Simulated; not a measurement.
## Charge state −1 of Lu_Li in LiF (Fm-3m)

How does the lattice of LiF (Fm-3m) respond to Lu_Li at charge −1, and which states lie at the filling edge? The model is a cell of 54 host atoms with 1 Li taken out and 1 Lu put in.

Main program and level: unnamed code; plane-wave PAW DFT, PBEsol; relaxation and single points of a defect supercell at fixed charge in a uniform background.

## 1. Set-up

The cell holds 54 atoms: 26 Li, 27 F and 1 Lu. Its edges and angles: a = 8.499 Å, b = 8.499 Å, c = 8.499 Å, α = 60.0°, β = 60.0°, γ = 60.0°. It derives from LiF (space group Fm-3m). Nearest the centre at fractional (0.667, 0.667, 0.333): Lu51 at 0.00 Å, F28 at 2.00 Å, F34 at 2.00 Å, F32 at 2.00 Å, F44 at 2.00 Å, F46 at 2.00 Å, F50 at 2.00 Å, Li13 at 2.83 Å. The cell carries charge −1.

Coordinates:

```xyz
54
Lattice="0.0000 6.0099 6.0099 6.0099 0.0000 6.0099 6.0099 6.0099 0.0000" Properties=species:S:1:pos:R:3 pbc="T T T"
Li    0.0000    0.0000    0.0000
F     2.0033    2.0033    2.0033
Li    2.0033    2.0033    0.0000
F     4.0066    4.0066    2.0033
Li    4.0066    4.0066    0.0000
F     6.0099    6.0099    2.0033
Li    2.0033    0.0000    2.0033
F     4.0066    2.0033    4.0066
Li    4.0066    2.0033    2.0033
F     6.0099    4.0066    4.0066
Li    6.0099    4.0066    2.0033
F     8.0132    6.0099    4.0066
Li    4.0066    0.0000    4.0066
F     6.0099    2.0033    6.0099
Li    6.0099    2.0033    4.0066
F     8.0132    4.0066    6.0099
Li    8.0132    4.0066    4.0066
F    10.0165    6.0099    6.0099
Li    0.0000    2.0033    2.0033
F     2.0033    4.0066    4.0066
Li    2.0033    4.0066    2.0033
F     4.0066    6.0099    4.0066
Li    4.0066    6.0099    2.0033
F     6.0099    8.0132    4.0066
Li    2.0033    2.0033    4.0066
F     4.0066    4.0066    6.0099
Li    4.0066    4.0066    4.0066
F     6.0099    6.0099    6.0099
Li    6.0099    6.0099    4.0066
F     8.0132    8.0132    6.0099
Li    4.0066    2.0033    6.0099
F     6.0099    4.0066    8.0132
Li    6.0099    4.0066    6.0099
F     8.0132    6.0099    8.0132
Li    8.0132    6.0099    6.0099
F    10.0165    8.0132    8.0132
Li    0.0000    4.0066    4.0066
F     2.0033    6.0099    6.0099
Li    2.0033    6.0099    4.0066
F     4.0066    8.0132    6.0099
Li    4.0066    8.0132    4.0066
F     6.0099   10.0165    6.0099
Li    2.0033    4.0066    6.0099
F     4.0066    6.0099    8.0132
Li    4.0066    6.0099    6.0099
F     6.0099    8.0132    8.0132
Li    6.0099    8.0132    6.0099
F     8.0132   10.0165    8.0132
Li    4.0066    4.0066    8.0132
F     6.0099    6.0099   10.0165
Lu    6.0099    6.0099    8.0132
F     8.0132    8.0132   10.0165
Li    8.0132    8.0132    8.0132
F    10.0165   10.0165   10.0165
```

Known beforehand: the electronic dielectric constant, 2.09, and the static one, 9.46, from a response run on this crystal (DFPT, PBEsol) at that run's own cell.

The cell's shortest repeat is 8.5 Å.

The run is spin-polarised, with the moment locked to 1 μB.

## 2. Relaxing the atoms, PBEsol

Random displacements of about 0.05 Å break the site symmetry at the start, so that the relaxation can reach a distorted minimum if there is one. Forces are taken at one point at (¼, ¼, ¼). The cell holds 1 electron more than the neutral one, with a uniform background that keeps it neutral on the whole. The electron count is odd, so at least one spin is unpaired; this run locks the moment at 1 μB.

qm1_M1.relax/input.yaml reads:

```yaml
crystal:
  lattice:
    - [0.0, 2.00329385, 2.00329385]
    - [2.00329385, 0.0, 2.00329385]
    - [2.00329385, 2.00329385, 0.0]
  atoms:
    - { symbol: Li, position: [0.0, 0.0, 0.0] }
    - { symbol: F, position: [0.5, 0.5, 0.5] }
  supercell: [3, 3, 3]
  defects: [{ substitution: { at: 50, symbol: Lu } }]
total_charge: -1
basis:
  ecutwfc: 420
  xc_grid: 2
hamiltonian:
  xc: pbesol
  pseudopotentials: { kind: paw, paw: { folder: soft_1 }, xc_functional: pbe }
kpoints:
  mp_grid: { grid: [1, 1, 1], shift: [0.25, 0.25, 0.25] }
magnetization:
  spin_polarized: true
  initial_magnetization: 1
  spin_locking: { lock_magnetization: hard }
scf:
  occupations: { method: fixed }
  max_iter: 60
output:
  forces: true
  charged_corrections: { epsilon: 2.09, static_epsilon: 9.46 }
relax:
  f_tol: 0.02
  max_steps: 80
  random_displacement: { amplitude: 0.05, seed: 57 }
checkpoint:
  write: "../qm1_M1.relax.run"
  compress: false
  write_wavefunctions: true
  write_every: 100000
```

Launch:

```sh
dft run input.yaml --threads 4 --pin off --max-ram 7536MiB --backend cpu --events-out ev --progress --plain --runs-dir out
```

Numbers of over 12 decimals in the logs are rounded to 6 here.

The log of the run:

```text
[... repeated set-up lines and file paths are left out, and long positions are rounded to six places ...]
Engine: dft, aarch64-unknown-linux-gnu
Pseudopotentials: kind: paw
Pseudopotential: Li, paw, valence charge 3, recommended cutoff 420 eV (normal), soft_1/Li.paw
Pseudopotential: F, paw, valence charge 7, recommended cutoff 420 eV (normal), soft_1/F.paw
Pseudopotential: Lu, paw, valence charge 25, recommended cutoff 420 eV (normal), soft_1/Lu.paw
Functional definition: PBEsol
  exchange = pbesol_x
  correlation = pbesol_c
Crystal: 54 atoms, lattice volume = 434.138 Å³
Basis set: ecut = 420 eV, 8441 PW (Γ), exchange–correlation on 120×120×120 points (8 copies of the dense FFT grid, shifted against one another)
Bands: 201, of which v1, the nominal top of the filled ones, is band 147 counted from 1 (146 counted from 0)
Symmetry: 1 space group operations
k-points: 1
Non-local potential: Li, projectors of the file, l = 0: 3, l = 1: 2, l = 2: 1
Non-local potential: F, projectors of the file, l = 0: 2, l = 1: 2, l = 2: 1
Non-local potential: Lu, projectors of the file, l = 0: 3, l = 1: 2, l = 2: 2, l = 3: 3
PAW form: soft (Blöchl's): semilocal exchange-correlation on the pseudo side does not see the compensation charge
PAW frozen core: F, regenerated for the run's functional, and the local potential with it (the file was generated under x = pbe(κ = 0.804, μ = 0.219515), c = pbe(β = 0.066725))
PAW frozen core: Lu, regenerated for the run's functional, and the local potential with it (the file was generated under x = pbe(κ = 0.804, μ = 0.219515), c = pbe(β = 0.066725))
PAW one-centre angular grid: Li, 110 points (default); XC on 64 Gauss nodes
PAW one-centre angular grid: F, 110 points (default); XC on 64 Gauss nodes
PAW one-centre angular grid: Lu, 590 points (default); XC on 64 Gauss nodes
Initial density: superposition of atomic densities (chi_scale 0.1, normalization cell, long waves kept (reshape's long-wave potential 0.67 eV rms))
Starting moments: Σ|m| = 1 μB on 54 of 54 sites
Initial wavefunctions: pseudopotential atomic-orbital guess
Functional: x = pbesol(κ = 0.804, μ = 0.123457), c = pbesol(β = 0.046)
SCF iter   1: F=—  HF=-41654.964038 eV  |F-HF|=—  |Δ(HF+E_count)|=         —  Δρ=1.21e-1 (↑1.16e-1 ↓1.21e-1)  dr2=5.31e2  dr2_m=3.02e-1  M=1.000 μB ∫|m|=1.032 μB  β_m=0.30  ethr=3.10e-3  ⟨swp⟩=4.0  Hψ=1296  notcnv=0  defer=102
preconditioner: auto → Resta (q_TF=auto, 2.555 Å⁻¹)  ε∞=3.0  [insulator: Δε(μ)=0.081 eV  Ē_g=18.431 eV  n_scr=112 (ndim 8)  ℏωp=26.4 eV  f_vac=0.000  ε∞_Penn≈3.0]
spin=Collinear: Resta preconditioning applied to the charge; magnetization (m = ρ↑ − ρ↓) channel mixes plain (no charge-response kernel on spin).
SCF iter   2: F=—  HF=-41572.710562 eV  |F-HF|=—  |Δ(HF+E_count)|=    8.23e1  Δρ=3.84e-2 (↑3.84e-2 ↓3.56e-2)  dr2=3.62e1  dr2_m=2.71e-1  M=1.000 μB ∫|m|=1.068 μB  β_m=0.33  ethr=3.10e-3  ⟨swp⟩=4.0  Hψ=912  notcnv=0  defer=105
SCF iter   3: F=—  HF=-41563.512025 eV  |F-HF|=—  |Δ(HF+E_count)|=    9.20e0  Δρ=2.01e-2 (↑1.96e-2 ↓2.01e-2)  dr2=3.68e0  dr2_m=7.39e-2  M=1.000 μB ∫|m|=1.051 μB  β_m=0.35  ethr=3.10e-3  ⟨swp⟩=3.0  Hψ=897  notcnv=0  defer=104
SCF iter   4: F=—  HF=-41563.503678 eV  |F-HF|=—  |Δ(HF+E_count)|=   8.35e-3  Δρ=1.12e-2 (↑1.05e-2 ↓1.12e-2)  dr2=1.06e0  dr2_m=2.21e-2  M=1.000 μB ∫|m|=1.048 μB  β_m=0.61  ethr=1.26e-3  ⟨swp⟩=2.5  Hψ=718  notcnv=0  defer=104
SCF iter   5: F=—  HF=-41564.386232 eV  |F-HF|=—  |Δ(HF+E_count)|=   8.83e-1  Δρ=4.80e-3 (↑4.80e-3 ↓4.09e-3)  dr2=3.19e-1  dr2_m=7.15e-3  M=1.000 μB ∫|m|=1.042 μB  β_m=0.80  ethr=3.62e-4  ⟨swp⟩=3.5  Hψ=1024  notcnv=0  defer=103
SCF iter   6: F=—  HF=-41564.495110 eV  |F-HF|=—  |Δ(HF+E_count)|=   1.09e-1  Δρ=7.12e-3 (↑7.12e-3 ↓4.14e-3)  dr2=3.27e-1  dr2_m=3.83e-2  M=1.000 μB ∫|m|=1.098 μB  β_m=0.71  ethr=1.09e-4  ⟨swp⟩=4.5  Hψ=612  notcnv=0  defer=105
SCF iter   7: F=—  HF=-41564.441322 eV  |F-HF|=—  |Δ(HF+E_count)|=   5.38e-2  Δρ=6.02e-3 (↑6.02e-3 ↓1.14e-3)  dr2=1.19e-1  dr2_m=3.97e-2  M=1.000 μB ∫|m|=1.156 μB  β_m=0.85  ethr=1.09e-4  ⟨swp⟩=3.5  Hψ=724  notcnv=0  defer=105
SCF iter   8: F=—  HF=-41564.461051 eV  |F-HF|=—  |Δ(HF+E_count)|=   1.97e-2  Δρ=3.30e-3 (↑3.30e-3 ↓9.60e-4)  dr2=3.96e-2  dr2_m=1.07e-2  M=1.000 μB ∫|m|=1.166 μB  β_m=0.93  ethr=4.04e-5  ⟨swp⟩=3.0  Hψ=719  notcnv=0  defer=105
SCF iter   9: F=—  HF=-41564.467711 eV  |F-HF|=—  |Δ(HF+E_count)|=   6.66e-3  Δρ=1.91e-3 (↑1.91e-3 ↓1.61e-3)  dr2=2.79e-2  dr2_m=2.65e-3  M=1.000 μB ∫|m|=1.187 μB  β_m=0.78  ethr=1.35e-5  ⟨swp⟩=5.0  Hψ=630  notcnv=0  defer=105
SCF iter  10: F=—  HF=-41564.463996 eV  |F-HF|=—  |Δ(HF+E_count)|=   3.71e-3  Δρ=6.00e-4 (↑6.00e-4 ↓3.71e-4)  dr2=3.69e-3  dr2_m=1.46e-4  M=1.000 μB ∫|m|=1.177 μB  β_m=0.73  ethr=9.53e-6  ⟨swp⟩=3.5  Hψ=720  notcnv=0  defer=105
SCF iter  11: F=—  HF=-41564.463862 eV  |F-HF|=—  |Δ(HF+E_count)|=   1.34e-4  Δρ=4.74e-4 (↑4.74e-4 ↓1.08e-4)  dr2=1.14e-3  dr2_m=1.82e-4  M=1.000 μB ∫|m|=1.175 μB  β_m=0.74  ethr=1.26e-6  ⟨swp⟩=3.0  Hψ=603  notcnv=0  defer=105
SCF iter  12: F=—  HF=-41564.463776 eV  |F-HF|=—  |Δ(HF+E_count)|=   8.61e-5  Δρ=1.73e-4 (↑1.73e-4 ↓3.86e-5)  dr2=1.43e-4  dr2_m=2.49e-5  M=1.000 μB ∫|m|=1.174 μB  β_m=0.87  ethr=3.90e-7  ⟨swp⟩=3.0  Hψ=601  notcnv=0  defer=105
SCF iter  13: F=—  HF=-41564.463765 eV  |F-HF|=—  |Δ(HF+E_count)|=   1.08e-5  Δρ=2.11e-4 (↑2.11e-4 ↓4.24e-5)  dr2=1.70e-4  dr2_m=4.46e-5  M=1.000 μB ∫|m|=1.174 μB  β_m=0.74  ethr=4.88e-8  ⟨swp⟩=3.0  Hψ=604  notcnv=0  defer=105
SCF iter  14: F=—  HF=-41564.463770 eV  |F-HF|=—  |Δ(HF+E_count)|=   4.49e-6  Δρ=8.25e-5 (↑8.25e-5 ↓1.15e-5)  dr2=2.49e-5  dr2_m=6.70e-6  M=1.000 μB ∫|m|=1.174 μB  β_m=0.72  ethr=4.88e-8  ⟨swp⟩=2.5  Hψ=646  notcnv=0  defer=105
SCF iter  15: F=—  HF=-41564.463771 eV  |F-HF|=—  |Δ(HF+E_count)|=   1.25e-6  Δρ=1.52e-5 (↑1.52e-5 ↓4.52e-6)  dr2=1.04e-6  dr2_m=2.06e-7  M=1.000 μB ∫|m|=1.174 μB  β_m=0.76  ethr=3.41e-9  ⟨swp⟩=4.0  Hψ=1262  notcnv=0
SCF iter  16: F=-41564.463771 eV  HF=-41564.463771 eV  |F-HF|=1.43e-7  |Δ(HF+E_count)|=   7.12e-8  Δρ=6.02e-6 (↑6.02e-6 ↓3.92e-6)  dr2=2.32e-7  dr2_m=2.30e-8  M=1.000 μB ∫|m|=1.174 μB  ethr=3.56e-10  ⟨swp⟩=3.0  Hψ=969  notcnv=0
SCF 1 converged in 16 iterations: F = -41564.463771 eV  dr2 = 2.32e-7
  greatest PAW one-centre occupation: 1.000 electrons in one spin orbital (limit 2), on the Li atom at site 14 (counted from 0), in its partial waves of l = 0
relax step   1: F+E_penalty+E_count = -41564.46377103 eV  Δ(F+E_penalty+E_count) = +0.000e0 eV  max|allowed force component| = 4.531e0 eV/Å  Δτ_max = 0.0000 Å  (16 SCF iters, dr2 threshold 1.00e-5 eV, accepted)
[...]
SCF iter   3: F=—  HF=-41569.025454 eV  |F-HF|=—  |Δ(HF+E_count)|=   1.54e-2  Δρ=6.83e-4 (↑6.60e-4 ↓6.83e-4)  dr2=3.94e-3  dr2_m=6.97e-5  M=1.000 μB ∫|m|=1.074 μB  β_m=0.72  ethr=3.15e-5  ⟨swp⟩=3.0  Hψ=608  notcnv=0  defer=105
SCF iter   4: F=—  HF=-41569.028179 eV  |F-HF|=—  |Δ(HF+E_count)|=   2.73e-3  Δρ=4.15e-4 (↑4.15e-4 ↓4.03e-4)  dr2=1.60e-3  dr2_m=1.32e-5  M=1.000 μB ∫|m|=1.074 μB  β_m=0.66  ethr=1.34e-6  ⟨swp⟩=3.0  Hψ=606  notcnv=0  defer=105
SCF iter   5: F=—  HF=-41569.027807 eV  |F-HF|=—  |Δ(HF+E_count)|=   3.72e-4  Δρ=8.37e-5 (↑8.37e-5 ↓7.31e-5)  dr2=7.27e-5  dr2_m=3.77e-6  M=1.000 μB ∫|m|=1.074 μB  β_m=0.56  ethr=5.47e-7  ⟨swp⟩=2.0  Hψ=603  notcnv=0  defer=105
SCF iter   6: F=—  HF=-41569.028408 eV  |F-HF|=—  |Δ(HF+E_count)|=   6.01e-4  Δρ=4.90e-5 (↑4.90e-5 ↓4.38e-5)  dr2=2.50e-5  dr2_m=1.98e-6  M=1.000 μB ∫|m|=1.074 μB  β_m=0.62  ethr=2.48e-8  ⟨swp⟩=3.0  Hψ=709  notcnv=0  defer=97
SCF iter   7: F=—  HF=-41569.028417 eV  |F-HF|=—  |Δ(HF+E_count)|=   8.67e-6  Δρ=2.75e-5 (↑2.75e-5 ↓2.09e-5)  dr2=8.08e-6  dr2_m=5.36e-7  M=1.000 μB ∫|m|=1.074 μB  β_m=0.73  ethr=8.55e-9  ⟨swp⟩=3.0  Hψ=611  notcnv=0  defer=102
SCF iter   8: F=—  HF=-41569.028419 eV  |F-HF|=—  |Δ(HF+E_count)|=   2.03e-6  Δρ=6.15e-6 (↑6.15e-6 ↓6.14e-6)  dr2=5.57e-7  dr2_m=2.21e-8  M=1.000 μB ∫|m|=1.074 μB  β_m=0.79  ethr=2.76e-9  ⟨swp⟩=2.0  Hψ=599  notcnv=0  defer=103
SCF iter   9: F=—  HF=-41569.028419 eV  |F-HF|=—  |Δ(HF+E_count)|=   5.86e-8  Δρ=3.89e-6 (↑3.89e-6 ↓3.79e-6)  dr2=1.51e-7  dr2_m=3.57e-9  M=1.000 μB ∫|m|=1.074 μB  β_m=0.73  ethr=3.41e-11  ⟨swp⟩=4.0  Hψ=1262  notcnv=0
iter 10 did not close the SCF: its close was put off for a magnetic moment that had not settled (scf_convergence_deferred on its scf_iter line)
SCF iter  10: F=-41569.028419 eV  HF=-41569.028419 eV  |F-HF|=7.71e-10  |Δ(HF+E_count)|=   1.99e-8  Δρ=1.22e-6 (↑1.22e-6 ↓1.06e-6)  dr2=1.23e-8  dr2_m=1.97e-9  M=1.000 μB ∫|m|=1.074 μB  β_m=0.82  ethr=3.41e-11  ⟨swp⟩=4.0  Hψ=999  notcnv=0
iter 11 did not close the SCF: its close was put off for a magnetic moment that had not settled (scf_convergence_deferred on its scf_iter line)
SCF iter  11: F=-41569.028419 eV  HF=-41569.028419 eV  |F-HF|=1.64e-9  |Δ(HF+E_count)|=   7.58e-9  Δρ=6.23e-7 (↑6.23e-7 ↓4.51e-7)  dr2=1.49e-9  dr2_m=7.87e-10  M=1.000 μB ∫|m|=1.074 μB  β_m=0.91  ethr=4.19e-12  ⟨swp⟩=1.0  Hψ=1009  notcnv=0
SCF iter  12: F=-41569.028419 eV  HF=-41569.028419 eV  |F-HF|=2.04e-10  |Δ(HF+E_count)|=   4.25e-9  Δρ=3.74e-7 (↑3.74e-7 ↓3.09e-7)  dr2=6.63e-10  dr2_m=2.47e-10  M=1.000 μB ∫|m|=1.074 μB  ethr=1.00e-12  ⟨swp⟩=1.0  Hψ=1010  notcnv=0
SCF 18 converged in 12 iterations: F = -41569.028419 eV  dr2 = 6.63e-10
relax step  18: F+E_penalty+E_count = -41569.02841876 eV  Δ(F+E_penalty+E_count) = -2.507e-3 eV  max|allowed force component| = 1.944e-2 eV/Å  Δτ_max = 0.0198 Å  (12 SCF iters, accepted)
NSCF: frozen V_eff on 1 k-points
the band table was solved once a step of the walk had ended and its energy, with any forces and stress, was formed, with the checks that follow a solve (1812 applications of the Hamiltonian). They found nothing against the state; [...]
SCF converged after 12 iterations
Stability checked in part: among states of this total moment the steps that led to this state did not find it unstable. No probe was made; neither looks for a lower state of another moment (fixed_total_moment; see scf.lower_state_search)
Magnetization: 1.0000 μB (147.0000 up, 146.0000 down)
Absolute magnetization: 1.0854 μB (∫|ρ↑−ρ↓|, with the PAW one-centre terms)
Spin contamination: 0.0080 ħ² per cell (⟨S²⟩ above its minimum at these occupations)
Per-site moments (μB) at R_I (Å): [(-3.5184114439344144e-5, 0.755693), (-3.514335839740489e-5, 0.767718), (0.000509088, 0.751650), [... 51 left out ...]
Free energy (F): -41569.028419 eV
Harris-Foulkes:  -41569.028419 eV  (|F-HF|=2.04e-10)
Internal energy: -41569.028419 eV  (E = F + TS)
E sigma→0 (E₀):  -41569.028419 eV
Fermi energy:    10.261814 (↑ 10.261814, ↓ 9.580988) eV
--- Per-component energies (eV) ---
  E_band       = -2970.247022
  E_kinetic    = 6269.298071
  E_local      = -25362.161584  (includes V_loc(G=0)·N_el)
  E_nonlocal   = 2555.196859
  E_hartree    = 9476.458772
  E_xc         = -2530.625929
  E_vxc        = -3255.613453  (∫ρ·V_xc dr)
  E_paw        = -13248.823900  (= ΣΔE_a)
  E_vpaw       = -2129.911187  (= ΣTr[D̂ρ^β])
  E_aug_tail   = 0.025921  (compensation charges beyond the density's cutoff)
  E_ewald      = -18730.734465
  E_core_change = 2.337836  (= ΣΔE_core)
  E_smearing   = -0.000000  (= −TS)
  E_closure    = -0.000000  (closes the sum)
  E_deformation_potential = -16.764426  (in the stress; not in F)
  Σ components = -41569.028419   (vs F -41569.028419, Δ=0.00e0)
--- Forces (eV/Å), atoms counted from 1 ---
  atom   1  Li     0.00276427     0.00053593     0.00012803
  atom   2  F      0.00697914    -0.00946306    -0.00098362
  [... 25 atoms left out ...]
  atom  28  F     -0.00229986    -0.00503270    -0.00405538
  [... 3 atoms left out ...]
  atom  32  F     -0.00171456    -0.00287158    -0.00442393
  [... 1 atom left out ...]
  atom  34  F      0.00304017    -0.00221318     0.00801556
  atom  35  Li     0.00520949    -0.00656944    -0.00662495
  [... 8 atoms left out ...]
  atom  44  F      0.00013808     0.00851143    -0.00300182
  [... 1 atom left out ...]
  atom  46  F     -0.00543469     0.00352478     0.00027055
  atom  47  Li     0.01129043    -0.00266647     0.00609945
  [... 2 atoms left out ...]
  atom  50  F     -0.00394640    -0.00310172    -0.00301754
  atom  51  Lu     0.01282852     0.01424057    -0.01016989
  [... 1 atom left out ...]
  atom  53  Li    -0.00675245    -0.00213021    -0.00549568
  [... 1 atom left out ...]
  max |Σ_I F_I| component: 2.57e-5 eV/Å
--- Charged-cell corrections in eV (Makov–Payne, q = -1.000 e, ε = 9.460) ---
  F (periodic)     = -41569.028419  (uncorrected; the corrections below are reported, never added to it)
  E_corr1          = +0.290309  (monopole, q²α_M/2εL)
  F Makov-Payne    = -41568.738109  (F + E_corr1; no measured alignment; for a localised charge, not one spread in a band: unchecked)
  no potential alignment in this run, which stands beside a crystal: run the host's input off dft write-host-input, and read the two finished runs by dft place-levels (neither reads a slab, a wire or a sheet, whose cell leaves a vacuum)
--- Band table (eV) ---
  k-point 0 ↑: bands = ["-47.4085", "-38.5361", "-38.5083", "-38.4705", [... 193 left out ...] "19.1642", "19.3618", "19.5595", "19.7140"]
  k-point 0 ↓: bands = ["-47.2615", "-38.5375", "-38.5089", "-38.4709", [... 193 left out ...] "19.2426", "19.3825", "19.6042", "19.7587"]
--- Relaxed structure (18 steps of the walk, 14 accepted, 0 SCFs on fresh bases) ---
  F+E_penalty+E_count = -41569.02841876 eV   max|allowed force component| = 1.944e-2 eV/Å
  atoms:
    - { symbol: Li, position: [0.009860, 0.004896, -0.011282] }
    - { symbol: F, position: [0.170351, 0.163953, 0.157833] }
    [... 25 atoms left out ...]
    - { symbol: F, position: [0.457650, 0.506200, 0.497308] }
    [... 3 atoms left out ...]
    - { symbol: F, position: [0.477864, 0.841336, 0.164696] }
    [... 1 atom left out ...]
    - { symbol: F, position: [0.426212, 0.855299, 0.508012] }
    - { symbol: Li, position: [0.321122, 0.658727, 0.681915] }
    [... 8 atoms left out ...]
    - { symbol: F, position: [0.854367, 0.485766, 0.153517] }
    [... 1 atom left out ...]
    - { symbol: F, position: [0.941592, 0.491570, 0.411916] }
    - { symbol: Li, position: [0.659504, 0.316238, 0.703663] }
    [... 2 atoms left out ...]
    - { symbol: F, position: [0.870198, 0.840278, 0.137468] }
    - { symbol: Lu, position: [0.672501, 0.655104, 0.372829] }
    [... 1 atom left out ...]
    - { symbol: Li, position: [0.651149, 0.649910, 0.710763] }
    [... 1 atom left out ...]
```

Wall time 4.2 min (4 threads of Arm Neoverse V1, shared host); peak memory 1.3 GiB; 16 min of CPU time.

Step by step:

| step | energy less that of the first step (eV) | largest force component (eV/Å) |
| --- | --- | --- |
| 1 | 0.0000 | 4.5308 |
| 2 | -2.6591 | 1.8892 |
| 3 | -3.9913 | 0.7980 |
| 4 | -4.2298 | 0.6560 |
| 5 | -4.1867 | 0.3168 |
| 6 | -4.4031 | 0.1165 |
| 7 | -4.4241 | 0.1564 |
| 8 | -4.4476 | 0.1228 |
| 9 | -4.4692 | 0.3374 |
| 10 | -4.4964 | 0.2803 |
| 11 | -4.4818 | 0.3734 |
| 12 | -4.5448 | 0.1539 |
| 13 | -4.5528 | 0.0635 |
| 14 | -4.5516 | 0.1741 |
| 15 | -4.5604 | 0.0314 |
| 16 | -4.5621 | 0.0577 |
| 17 | -4.5502 | 0.1243 |
| 18 | -4.5646 | 0.0194 |

Relaxation steps 5, 11, 14, 17 were tried and not accepted.

The atoms that moved most (Å, from the sites as typed, ahead of the random displacement, the mean shift of all atoms taken out):

| atom | dx | dy | dz | length |
| --- | --- | --- | --- | --- |
| F46 | -0.583 | 0.119 | 0.596 | 0.842 |
| F34 | 0.178 | -0.398 | -0.316 | 0.538 |
| F28 | 0.018 | -0.273 | -0.221 | 0.352 |
| F52 | 0.183 | 0.103 | 0.245 | 0.323 |
| Li15 | 0.281 | 0.011 | 0.151 | 0.319 |
| Lu51 | 0.165 | 0.270 | -0.039 | 0.319 |
| Li53 | 0.162 | 0.169 | -0.198 | 0.307 |
| F50 | -0.136 | 0.044 | 0.259 | 0.296 |

The largest force component ends at 0.0194 eV/Å, within the tolerance of 0.02 eV/Å. The energy fell by 4.56 eV, counted from the randomly displaced start.

Neighbours of Lu51 at the end:

| atom | distance (Å) |
| --- | --- |
| F46 | 2.096 |
| F34 | 2.141 |
| F28 | 2.257 |
| F50 | 2.332 |
| F44 | 2.348 |
| F32 | 2.425 |
| Li53 | 2.765 |
| Li15 | 2.804 |
| Li35 | 2.822 |
| Li47 | 2.850 |

(Part 1 of 2 ends here.)

[Logs are printed without paths, hosts, clocks, repeated set-up lines and the standing remarks that a program may print on its own settings, such as how far it seeks lower states.]

[Hosts, paths, dates, database ids (printed as entryN), source tags and the programs' standing remarks are cut or masked in the printed files.]

[A defect's name tells the site on which it was built; relaxed atoms can leave that site.]

[For some hosts the program warned that the k-mesh of the response run may be too coarse for force constants and the static dielectric constant; such warnings are not shown here.]
